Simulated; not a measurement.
# NaVS2: which magnetic order is lowest

Wanted: the moments of NaVS2 and the energy of each order that was tried.

Program: an electronic-structure code. Level of theory: LDA with U = 3.2 eV on V d; plane-wave spin-polarised DFT, collinear, default PAW files, self-consistent single point. Results are calculated unless marked as measured.

**1. The structure**

Symmetry: P-3m1, No. 164, trigonal system. Conventional cell: a = 3.549 Å, b = 3.549 Å, c = 6.688 Å, α = 90.00°, β = 90.00°, γ = 120.00°. Nearest to Na lie 6 S at 2.86 Å. Nearest to V lie 6 S at 2.45 Å. Nearest to S lie 3 V at 2.45 Å and 3 Na at 2.86 Å. Farther neighbours and most contacts between anions are not listed.

**2. Run 1 (ferro +)**

The first start has every moment pointing the same way.

Input file input.yaml:

```yaml
crystal:
  lattice:
    - [3.5491938554, 0.0, 0.0]
    - [-1.7745969277, 3.0736920417, 0.0]
    - [0.0, 0.0, 6.688047]
  atoms:
    - { symbol: Na, position: [0.0, 0.0, 0.5] }
    - { symbol: V, position: [0.0, 0.0, 0.0], spin: 2.0 }
    - { symbol: S, position: [0.66666667, 0.33333333, 0.797958] }
    - { symbol: S, position: [0.33333333, 0.66666667, 0.202042] }
magnetization:
  spin_polarized: true
kpoints:
  mp_grid: { grid: [10, 10, 6] }
hamiltonian:
  xc: lda
  hubbard: { sites: [{ species: V, l: d, u_eff: 3.2 }] }
scf:
  occupations: { method: fermi_dirac, width: 0.1 }
checkpoint:
  write: ground.run
  compress: false
  write_wavefunctions: false
  write_every: 100000
```

The run is started by

```bash
dft run input.yaml --threads 2 --pin off --max-ram 5120MiB --backend cpu --events-out ev --progress --plain --runs-dir out
```

Numbers of over 12 decimals in the logs are rounded to 6 here.

What it wrote:

```text
Na: projections on atomic orbitals take those of the free atom [He] 2s2 2p6 3s1, of charge +0.00 (hamiltonian.pseudopotentials.projection_atoms); the dataset's partial waves leave at most 1.8e-8 of an orbital's norm unspanned inside its sphere
V: projections on atomic orbitals take those of the free atom [Ne] 3s2 3p6 3d3 4s2, of charge +0.00 (hamiltonian.pseudopotentials.projection_atoms); the dataset's partial waves leave at most 5.8e-7 of an orbital's norm unspanned inside its sphere
S: projections on atomic orbitals take those of the free atom [Ne] 3s2 3p4, of charge +0.00 (hamiltonian.pseudopotentials.projection_atoms); the dataset's partial waves leave at most 1.6e-7 of an orbital's norm unspanned inside its sphere
Engine: dft, aarch64-unknown-linux-gnu
Pseudopotentials: kind: paw
Pseudopotential: Na, paw, valence charge 9, recommended cutoff 420 eV (normal), Na.paw
Pseudopotential: V, paw, valence charge 13, recommended cutoff 420 eV (normal), V.paw
Pseudopotential: S, paw, valence charge 6, recommended cutoff 420 eV (normal), S.paw
Functional definition: SPW92
  exchange = slater_x
  correlation = pw_c
Crystal: 4 atoms, lattice volume = 72.961 Å³
Basis set: ecut = 420 eV, 1409 PW (Γ)
Bands: 22, of which v1, the nominal top of the filled ones, is band 17 counted from 1 (16 counted from 0)
Symmetry: 12 space group operations
Space group: P-3m1 (ITA 164), of the structure as read, at distance tolerance 4.2e-5 Å
Magnetic group: BNS 164.85 (UNI 1315), of the structure as read, at distance tolerance 4.2e-5 Å
k-points: 72 of 600
Non-local potential: Na, projectors of the file, l = 0: 3, l = 1: 2, l = 2: 1
Non-local potential: V, projectors of the file, l = 0: 3, l = 1: 2, l = 2: 3, l = 3: 1
Non-local potential: S, projectors of the file, l = 0: 2, l = 1: 2, l = 2: 2
PAW form: soft (Blöchl's): semilocal exchange-correlation on the pseudo side does not see the compensation charge
PAW frozen core: Na, regenerated for the run's functional, and the local potential with it (the file was generated under x = pbe(κ = 0.804, μ = 0.219515), c = pbe(β = 0.066725))
PAW frozen core: V, regenerated for the run's functional, and the local potential with it (the file was generated under x = pbe(κ = 0.804, μ = 0.219515), c = pbe(β = 0.066725))
PAW frozen core: S, regenerated for the run's functional, and the local potential with it (the file was generated under x = pbe(κ = 0.804, μ = 0.219515), c = pbe(β = 0.066725))
PAW one-centre angular grid: Na, 110 points (default); XC on 64 Gauss nodes
PAW one-centre angular grid: V, 590 points (default); XC on 64 Gauss nodes
PAW one-centre angular grid: S, 110 points (default); XC on 64 Gauss nodes
Initial density: superposition of atomic densities (chi_scale 0.1, normalization cell, long waves kept (reshape's long-wave potential 0.21 eV rms))
Starting moments: Σ|m| = 2 μB on 1 of 4 sites
Initial wavefunctions: pseudopotential atomic-orbital guess
Functional: x = slater, c = lda
SCF iter   1: F=—  HF=-6067.728141 eV  |F-HF|=—  |Δ(HF+E_count)|=         —  Δρ=2.62e-2 (↑2.62e-2 ↓2.45e-2)  dr2=2.02e0  dr2_m=1.07e-1  M=2.000 μB ∫|m|=2.402 μB  β_m=1.00  ethr=3.10e-3  ⟨swp⟩=5.1  Hψ=12743  notcnv=0
preconditioner: auto → Kerker (q_TF=auto, 2.402 Å⁻¹)  [metal: Δε(μ)=0.004 eV  Ē_g=7.686 eV  σ=0.100 eV  W_gap=0.01  n_scr=22 (ndim 8)  ℏωp=18.4 eV  f_vac=0.000  D(μ)=3.83/eV (n_scr^D=36)]
spin=Collinear: Kerker preconditioning applied to the charge; magnetization (m = ρ↑ − ρ↓) channel mixes plain (no charge-response kernel on spin).
SCF iter   2: F=—  HF=-6067.708888 eV  |F-HF|=—  |Δ(HF+E_count)|=   1.93e-2  Δρ=1.62e-2 (↑1.62e-2 ↓1.51e-2)  dr2=1.04e0  dr2_m=1.02e-2  M=2.000 μB ∫|m|=2.607 μB  β_m=1.00  ethr=3.10e-3  ⟨swp⟩=2.0  Hψ=4948  notcnv=0
SCF iter   3: F=—  HF=-6067.521445 eV  |F-HF|=—  |Δ(HF+E_count)|=   1.87e-1  Δρ=5.95e-3 (↑5.95e-3 ↓5.68e-3)  dr2=2.77e-1  dr2_m=6.54e-4  M=2.000 μB ∫|m|=2.660 μB  β_m=1.00  ethr=3.05e-3  ⟨swp⟩=2.0  Hψ=5648  notcnv=0  defer=1
SCF iter   4: F=—  HF=-6067.515856 eV  |F-HF|=—  |Δ(HF+E_count)|=   5.59e-3  Δρ=4.94e-3 (↑4.94e-3 ↓4.91e-3)  dr2=8.06e-2  dr2_m=1.95e-4  M=2.000 μB ∫|m|=2.681 μB  β_m=1.00  ethr=8.14e-4  ⟨swp⟩=2.3  Hψ=5432  notcnv=0  defer=1
SCF iter   5: F=—  HF=-6067.523113 eV  |F-HF|=—  |Δ(HF+E_count)|=   7.26e-3  Δρ=2.02e-3 (↑2.02e-3 ↓2.02e-3)  dr2=7.29e-3  dr2_m=1.23e-4  M=2.001 μB ∫|m|=2.695 μB  β_m=1.00  ethr=2.37e-4  ⟨swp⟩=2.0  Hψ=6491  notcnv=0  defer=1
SCF iter   6: F=—  HF=-6067.545400 eV  |F-HF|=—  |Δ(HF+E_count)|=   2.23e-2  Δρ=1.73e-3 (↑1.73e-3 ↓1.44e-3)  dr2=5.21e-3  dr2_m=1.37e-4  M=2.001 μB ∫|m|=2.708 μB  β_m=1.00  ethr=2.14e-5  ⟨swp⟩=1.0  Hψ=3369  notcnv=0  defer=1
SCF iter   7: F=—  HF=-6067.559265 eV  |F-HF|=—  |Δ(HF+E_count)|=   1.39e-2  Δρ=2.04e-3 (↑2.04e-3 ↓5.50e-4)  dr2=6.42e-3  dr2_m=4.24e-4  M=2.001 μB ∫|m|=2.682 μB  β_m=0.30  ethr=1.53e-5  ⟨swp⟩=2.0  Hψ=6052  notcnv=0  defer=1
SCF iter   8: F=—  HF=-6067.566879 eV  |F-HF|=—  |Δ(HF+E_count)|=   7.61e-3  Δρ=8.38e-4 (↑8.38e-4 ↓2.70e-4)  dr2=4.13e-4  dr2_m=1.08e-4  M=2.001 μB ∫|m|=2.705 μB  β_m=1.00  ethr=1.53e-5  ⟨swp⟩=1.5  Hψ=3460  notcnv=0  defer=1
SCF iter   9: F=—  HF=-6067.572304 eV  |F-HF|=—  |Δ(HF+E_count)|=   5.42e-3  Δρ=1.17e-3 (↑1.17e-3 ↓3.94e-4)  dr2=2.37e-3  dr2_m=1.17e-4  M=2.002 μB ∫|m|=2.718 μB  β_m=1.00  ethr=1.21e-6  ⟨swp⟩=2.6  Hψ=5654  notcnv=0  defer=1
SCF iter  10: F=—  HF=-6067.575281 eV  |F-HF|=—  |Δ(HF+E_count)|=   2.98e-3  Δρ=4.03e-4 (↑4.03e-4 ↓3.64e-4)  dr2=4.77e-4  dr2_m=1.51e-5  M=2.002 μB ∫|m|=2.715 μB  β_m=0.30  ethr=1.21e-6  ⟨swp⟩=2.0  Hψ=5333  notcnv=0  defer=1
[...]
spin-set hold released at iteration 11 (site moments contracting): the magnetisation degrees of freedom join the quasi-Newton model from the next iteration; the mixer history was flushed
[...]
SCF 1 converged in 24 iterations: F = -6067.584102 eV  dr2 = 3.37e-9
  greatest PAW one-centre occupation: 1.000 electrons in one spin orbital (limit 2), on the V atom at site 1 (counted from 0), in its partial waves of l = 0
Symmetry: 4 space group operations
k-points: 172 of 600
Initial density: read from a saved state, or passed on in memory by an earlier SCF of this step, an earlier step, the calling program or the single point that the run made first
Starting moments: Σ|m| = 2 μB on 1 of 4 sites; this step starts from the density that it was given
[...]
preconditioner: auto → Resta (q_TF=auto, 2.402 Å⁻¹)  ε∞=6.1  [insulator: Δε(μ)=1.108 eV  Ē_g=8.131 eV  σ=0.100 eV  W_gap=0.99  n_scr=22 (ndim 8)  ℏωp=18.4 eV  f_vac=0.014  D(μ)=0.00/eV (n_scr^D=0)  ε∞_Penn≈6.1]
spin=Collinear: Resta preconditioning applied to the charge; magnetization (m = ρ↑ − ρ↓) channel mixes plain (no charge-response kernel on spin).
[...]
SCF iter   5: F=—  HF=-6067.862187 eV  |F-HF|=—  |Δ(HF+E_count)|=   3.12e-6  Δρ=7.18e-6 (↑7.18e-6 ↓6.20e-6)  dr2=1.04e-7  dr2_m=7.07e-9  M=2.000 μB ∫|m|=2.341 μB  ethr=9.72e-9  ⟨swp⟩=1.0  Hψ=20903  notcnv=0
SCF iter   6: F=-6067.862187 eV  HF=-6067.862187 eV  |F-HF|=4.92e-9  |Δ(HF+E_count)|=   7.33e-9  Δρ=1.31e-6 (↑1.14e-6 ↓1.31e-6)  dr2=5.57e-9  dr2_m=9.92e-11  M=2.000 μB ∫|m|=2.342 μB  ethr=2.94e-10  ⟨swp⟩=1.0  Hψ=21228  notcnv=0
SCF iter   7: F=-6067.862187 eV  HF=-6067.862187 eV  |F-HF|=4.92e-9  |Δ(HF+E_count)|=  8.19e-12  Δρ=1.31e-6 (↑1.14e-6 ↓1.31e-6)  dr2=5.57e-9  dr2_m=1.01e-10  M=2.000 μB ∫|m|=2.342 μB  ethr=1.64e-11  ⟨swp⟩=1.0  Hψ=23024  notcnv=0
SCF 2 converged in 7 iterations: F = -6067.862187 eV  dr2 = 5.57e-9
iter 1 solved again at ethr=1.88e-7 eV; its pass at ethr=3.10e-3 eV (dr2=6.39e-5 eV) is discarded
SCF iter   1: F=—  HF=-6067.862187 eV  |F-HF|=—  |Δ(HF+E_count)|=         —  Δρ=1.31e-6 (↑1.12e-6 ↓1.31e-6)  dr2=5.50e-9  dr2_m=9.96e-11  M=2.000 μB ∫|m|=2.342 μB  β_m=0.30  ethr=1.88e-7  ⟨swp⟩=3.0  Hψ=51183  notcnv=0
eigensolver tolerance schedule: the retry pair's looser diagonalisation over-reported the residual by 11612.36 of it (diagonalisation noise at 2.38 of the residual, at the tolerance the schedule requests for it); recorded, not acted on — ethr = c·dr2/N_el stays at c = 1.0e-1
preconditioner: auto → Resta (q_TF=auto, 2.402 Å⁻¹)  ε∞=6.4  [insulator: Δε(μ)=0.641 eV  Ē_g=7.929 eV  σ=0.100 eV  W_gap=0.88  n_scr=22 (ndim 8)  ℏωp=18.4 eV  f_vac=0.014  D(μ)=0.03/eV (n_scr^D=0)  ε∞_Penn≈6.4]
spin=Collinear: Resta preconditioning applied to the charge; magnetization (m = ρ↑ − ρ↓) channel mixes plain (no charge-response kernel on spin).
SCF iter   2: F=-6067.862187 eV  HF=-6067.862187 eV  |F-HF|=1.96e-9  |Δ(HF+E_count)|=   3.60e-8  Δρ=8.10e-7 (↑6.78e-7 ↓8.10e-7)  dr2=2.34e-9  dr2_m=9.73e-11  M=2.000 μB ∫|m|=2.342 μB  ethr=1.62e-11  ⟨swp⟩=4.9  Hψ=24302  notcnv=0
SCF 3 converged in 2 iterations: F = -6067.862187 eV  dr2 = 2.34e-9
Symmetry: 2 space group operations
k-points: 304 of 600
Initial wavefunctions: those read from a saved state, or passed on in memory by an earlier step or the calling program
iter 1 solved again at ethr=7.04e-12 eV; its pass at ethr=2.94e-6 eV (dr2=2.39e-9 eV) is discarded
SCF iter   1: F=—  HF=-6067.862187 eV  |F-HF|=—  |Δ(HF+E_count)|=         —  Δρ=8.15e-7 (↑6.83e-7 ↓8.15e-7)  dr2=2.39e-9  dr2_m=9.67e-11  M=2.000 μB ∫|m|=2.342 μB  ethr=7.04e-12  ⟨swp⟩=1.0  Hψ=71340  notcnv=0
spin=Collinear: Resta preconditioning applied to the charge; magnetization (m = ρ↑ − ρ↓) channel mixes plain (no charge-response kernel on spin).
SCF iter   2: F=—  HF=-6067.862187 eV  |F-HF|=—  |Δ(HF+E_count)|=   3.27e-7  Δρ=2.33e-5 (↑2.33e-5 ↓1.44e-5)  dr2=1.03e-6  dr2_m=3.82e-8  M=2.000 μB ∫|m|=2.342 μB  ethr=2.94e-6  ⟨swp⟩=1.0  Hψ=52355  notcnv=0
SCF iter   3: F=-6067.862187 eV  HF=-6067.862187 eV  |F-HF|=6.70e-9  |Δ(HF+E_count)|=   2.54e-8  Δρ=3.18e-6 (↑3.18e-6 ↓2.21e-6)  dr2=1.29e-8  dr2_m=1.44e-9  M=2.000 μB ∫|m|=2.342 μB  ethr=2.94e-10  ⟨swp⟩=2.0  Hψ=32527  notcnv=0
an SCF along what the orbitals of the run's state read of its open shells (or to have them read: on a GPU, or by another smearing), with 10 of the crystal's symmetry operations given up (304 k-points in place of 72), reached no lower state that the run goes on to. This is no proof of a minimum
SCF converged after 2 iterations
Stability not told: the lowest value that the SCF's own minimisation read on its close, 7.4e-2 (residual 1.6e-3), is positive but too near zero to vouch for directions that it does not look along: no lower mode is shown, and none is ruled out
Magnetization: 2.0003 μB (18.0001 up, 15.9999 down)
Absolute magnetization: 2.3416 μB (∫|ρ↑−ρ↓|, with the PAW one-centre terms)
Spin contamination: 0.0494 ħ² per cell (⟨S²⟩ above its minimum at these occupations)
Per-site moments (μB) at R_I (Å): [(0.00204445, 1.179058), (1.817658, 1.012504), (-0.062122, 1.012504), (-0.062122, 1.012504)]
Free energy (F): -6067.862187 eV
Harris-Foulkes:  -6067.862187 eV  (|F-HF|=1.96e-9)
Internal energy: -6067.860244 eV  (E = F + TS)
E sigma→0 (E₀):  -6067.861216 eV
Entropy (-TS):   -0.001943 eV (-0.486 meV/atom)
Fermi energy:    7.386861 eV
--- Per-component energies (eV) ---
  E_band       = -438.348818
  E_kinetic    = 670.752797
  E_local      = -2975.786432  (includes V_loc(G=0)·N_el)
  E_nonlocal   = 135.959305
  E_hartree    = 1186.429023
  E_xc         = -360.349768
  E_vxc        = -390.463078  (∫ρ·V_xc dr)
  E_hubbard    = 1.929316  (on-site DFT+U / exact-exchange correction)
  E_vhub       = -1.860090  (the Hubbard potential's part of the band-sum identity)
  E_paw        = -2444.297717  (= ΣΔE_a)
  E_vpaw       = -249.810187  (= ΣTr[D̂ρ^β])
  E_aug_tail   = 0.000248  (compensation charges beyond the density's cutoff)
  E_ewald      = -2283.290451
  E_core_change = 0.793435  (= ΣΔE_core)
  E_smearing   = -0.001943  (= −TS)
  E_closure    = -0.000000  (closes the sum)
  Σ components = -6067.862187   (vs F -6067.862187, Δ=0.00e0)
--- Band table (eV; the first three rows and the last of 344) ---
  k-point 0 ↑: bands = [... 13 lower, 5.7663, 5.8016, 6.0687, 6.8832, 6.9137, 7.6059, 9.7993, 10.1598, ... 1 higher]
  k-point 1 ↑: bands = [... 13 lower, 5.4267, 5.7675, 6.2135, 6.8694, 6.8999, 7.6090, 9.8212, 10.1826, ... 1 higher]
  k-point 2 ↑: bands = [... 13 lower, 4.8669, 5.7700, 6.3025, 6.8422, 6.8725, 7.6133, 9.8649, 10.2280, ... 1 higher]
  k-point 171 ↓: bands = [... 13 lower, 4.9437, 5.1207, 5.4273, 8.6066, 10.2935, 10.4397, 11.4125, 11.5178, ... 1 higher]
Occupation matrices written to <dir>
```

Elapsed: 4.2 min, on 2 threads of Arm Neoverse V1, shared host; peak memory 2.4 GiB.

In the SCF lines HF is the Harris–Foulkes energy and dr2 the Hartree energy of the density residual, in eV; the loop may stop once dr2 is under the threshold and the program's other checks hold. Hψ counts applications of the Hamiltonian.

Site moment by atom:

| atom | site moment (μB) |
| --- | --- |
| Na1 | 0.00 |
| V2 | 1.82 |
| S3 | -0.06 |
| S4 | -0.06 |

The run ends ferromagnetic, with moments up to 1.82 μB.

**3. Run 2 (antiferro q=(0,1/2,0) +−)**

Wavevectors q are in fractions of the reciprocal vectors of the first cell as typed.

Opposed moments come next; the k mesh has the same density, so that energies compare.

To compare like with like, the orbital state of the lowest run so far is carried over.

The cell is doubled to 8 atoms to hold this order.

Input file input.yaml:

```yaml
crystal:
  lattice:
    - [3.5491938554, 0.0, 0.0]
    - [-3.5491938554, 6.1473840834, 0.0]
    - [0.0, 0.0, 6.688047]
  atoms:
    - { symbol: Na, position: [0.0, 0.0, 0.5] }
    - { symbol: Na, position: [0.0, 0.5, 0.5] }
    - { symbol: V, position: [0.0, 0.0, 0.0], spin: 2.0 }
    - { symbol: V, position: [0.0, 0.5, 0.0], spin: -2.0 }
    - { symbol: S, position: [0.66666667, 0.166666665, 0.797958] }
    - { symbol: S, position: [0.66666667, 0.666666665, 0.797958] }
    - { symbol: S, position: [0.33333333, 0.333333335, 0.202042] }
    - { symbol: S, position: [0.33333333, 0.833333335, 0.202042] }
magnetization:
  spin_polarized: true
kpoints:
  mp_grid: { grid: [10, 5, 6] }
hamiltonian:
  xc: lda
  hubbard:
    occupation_matrices:
      a1_more:
        matrix:
          - [0.9647, 0.0561, -0.0324, 0.0084, -0.0146]
          - [0.0561, 0.3755, 0.0925, -0.1489, 0.0121]
          - [-0.0324, 0.0925, 0.4823, -0.1598, -0.1489]
          - [0.0084, -0.1489, -0.1598, 0.683, 0.2827]
          - [-0.0146, 0.0121, -0.1489, 0.2827, 0.3566]
      a1_less:
        matrix:
          - [0.0588, 0.0026, -0.0015, -0.0014, 0.0023]
          - [0.0026, 0.1913, -0.0008, 0.0066, 0.0842]
          - [-0.0015, -0.0008, 0.1904, 0.0919, 0.0066]
          - [-0.0014, 0.0066, 0.0919, 0.1352, -0.001]
          - [0.0023, 0.0842, 0.0066, -0.001, 0.1364]
    sites:
      - { site: 2, l: d, u_eff: 3.2, starting_ns: [{ spin: up, occupation_matrix: a1_more }, { spin: down, occupation_matrix: a1_less }] }
      - { site: 3, l: d, u_eff: 3.2, starting_ns: [{ spin: up, occupation_matrix: a1_less }, { spin: down, occupation_matrix: a1_more }] }
scf:
  occupations: { method: fermi_dirac, width: 0.1 }
  lower_state_search: "off"
checkpoint:
  write: ground.run
  compress: false
  write_wavefunctions: false
  write_every: 100000
```

What it wrote:

```text
Warning: crystal.symmetry: narrowed to the stabiliser of the occupation matrices — unitary ops 4 → 2, anti-unitary 4 → 2; lowered by the specified shells (site 2, l: d), (site 3, l: d); largest admitted image defect 2.2e-16, smallest excluded 5.7e-1 — at a splitting's scale: the group the occupation matrices' own texture admits
[...]
Crystal: 8 atoms, lattice volume = 145.922 Å³
Basis set: ecut = 420 eV, 2861 PW (Γ)
Bands: 44, of which v1, the nominal top of the filled ones, is band 34 counted from 1 (33 counted from 0)
[... 1 set-up line as in the run before ...]
k-points: 152 of 300
[...]
Starting moments: Σ|m| = 4 μB on 2 of 8 sites
[...]
SCF iter   1: F=—  HF=-12136.839202 eV  |F-HF|=—  |Δ(HF+E_count)|=         —  Δρ=3.40e-2 (↑3.40e-2 ↓3.40e-2)  dr2=4.69e0  dr2_m=5.61e-1  M=0.000 μB ∫|m|=4.332 μB  β_m=1.00  ethr=3.10e-3  ⟨swp⟩=6.2  Hψ=24361  notcnv=0
[...]
SCF iter  28: F=-12135.697142 eV  HF=-12135.697142 eV  |F-HF|=3.17e-9  |Δ(HF+E_count)|=   1.21e-7  Δρ=1.52e-6 (↑1.52e-6 ↓1.52e-6)  dr2=3.43e-9  dr2_m=1.59e-9  M=0.000 μB ∫|m|=4.444 μB  ethr=7.30e-11  ⟨swp⟩=1.0  Hψ=19125  notcnv=0
SCF 1 converged in 28 iterations: F = -12135.697142 eV  dr2 = 3.43e-9
[...]
SCF converged after 28 iterations
an eigenvalue changed by more than its tolerance at an iteration that met the thresholds in force, so the SCF went on 1 time: the last check found none over its tolerance
Magnetization: 0.0000 μB (34.0000 up, 34.0000 down)
Absolute magnetization: 4.4431 μB (∫|ρ↑−ρ↓|, with the PAW one-centre terms)
[...]
Per-site moments (μB) at R_I (Å): [(0.000375777, 1.179058), (-0.000375777, 1.179058), (1.777343, 1.012504), (-1.777343, 1.012504), (-0.010980, 1.012504), (0.010980, 1.012504), (0.010980, 1.012504), (-0.010980, 1.012504)]
Free energy (F): -12135.697142 eV
[...]
Internal energy: -12135.694803 eV  (E = F + TS)
E sigma→0 (E₀):  -12135.695972 eV
Entropy (-TS):   -0.002340 eV (-0.292 meV/atom)
Fermi energy:    7.398470 eV
[...]
--- Specified on-site occupations, and those of the state reported ---
  electrons in the specified blocks: 7.1484 specified, 7.1443 found
  site 3 (l=d) ↓: largest change of an orbital's occupation 0.1096; electrons 2.8621 specified, 2.8376 found; spectral distance 0.0176
  site 2 (l=d) ↑: largest change of an orbital's occupation 0.1096; electrons 2.8621 specified, 2.8376 found; spectral distance 0.0176
[...]
Occupation matrices written to <dir>
```

The job ended after 100 s (2 threads; peak memory 1.6 GiB; 3.2 min of CPU time).

Site moment by atom:

| atom | site moment (μB) |
| --- | --- |
| Na1 | 0.00 |
| Na2 | 0.00 |
| V3 | 1.78 |
| V4 | -1.78 |
| S5 | -0.01 |
| S6 | 0.01 |
| S7 | 0.01 |
| S8 | -0.01 |

The run ends antiferromagnetic, with moments up to 1.78 μB, 3.40 meV an atom above the first run in free energy.

**4. Energies of the orders**

Lowest of the starts tried; no proof of the ground state. Ranking, by row:

| typed order | final state | order kept | energy over the lowest (meV an atom) | energy (meV a magnetic atom) | largest moment (μB) | net moment (μB a cell) | atoms |
| --- | --- | --- | --- | --- | --- | --- | --- |
| ferro + | ferromagnetic | yes | 0 | 0 | 1.818 | 2 | 4 |
| antiferro q=(0,1/2,0) +- | antiferromagnetic | yes | 3.404 | 13.62 | 1.777 | 0 | 8 |

**5. Summary of results**

| Property | Result |
| --- | --- |
| lowest state found | ferromagnetic (typed ferro +) |
| largest site moment in that state | 1.82 μB |
| net moment a cell in that state | 2 μB |
| next state | antiferromagnetic, 13.6 meV a magnetic atom higher |

Of the runs that finished, the ferromagnetic state from the start «ferro +» lies lowest, with moments up to 1.82 μB, 14 meV a magnetic atom below the next, an antiferromagnetic state. The moments on V change by no more than 3 % between the orders, so they keep their size. A coupling run on the lowest state with moments reads a negative rotation (-1.4 meV a cell at q = (0.17, -0.17, -0.50) of its cell, a point of a coarse mesh), so another order, collinear or not, may lie lower; for orders in the ranking the self-consistent energies outweigh this reading.

What this leaves open: Only 2 distinct collinear end states were compared; further patterns, canted and longer-period orders are not in the ranking. The cell is a computed entry of a database, at its computed volume; whether it is the phase that this substance takes at low temperature was not checked, so the results belong to this structure alone.

[Logs and program files are shortened in this print: banners, set-up blocks, solver, clock and traceback lines can be left out without a mark of their own.]

[Logs are printed without paths, hosts, clocks, repeated set-up lines and the standing remarks that a program may print on its own settings, such as how far it seeks lower states.]

[Hosts, paths, dates, database ids (printed as entryN), source tags and the programs' standing remarks are cut or masked in the printed files.]

[Where a cell is said to come from a database of computed structures, the database is the Materials Project.]
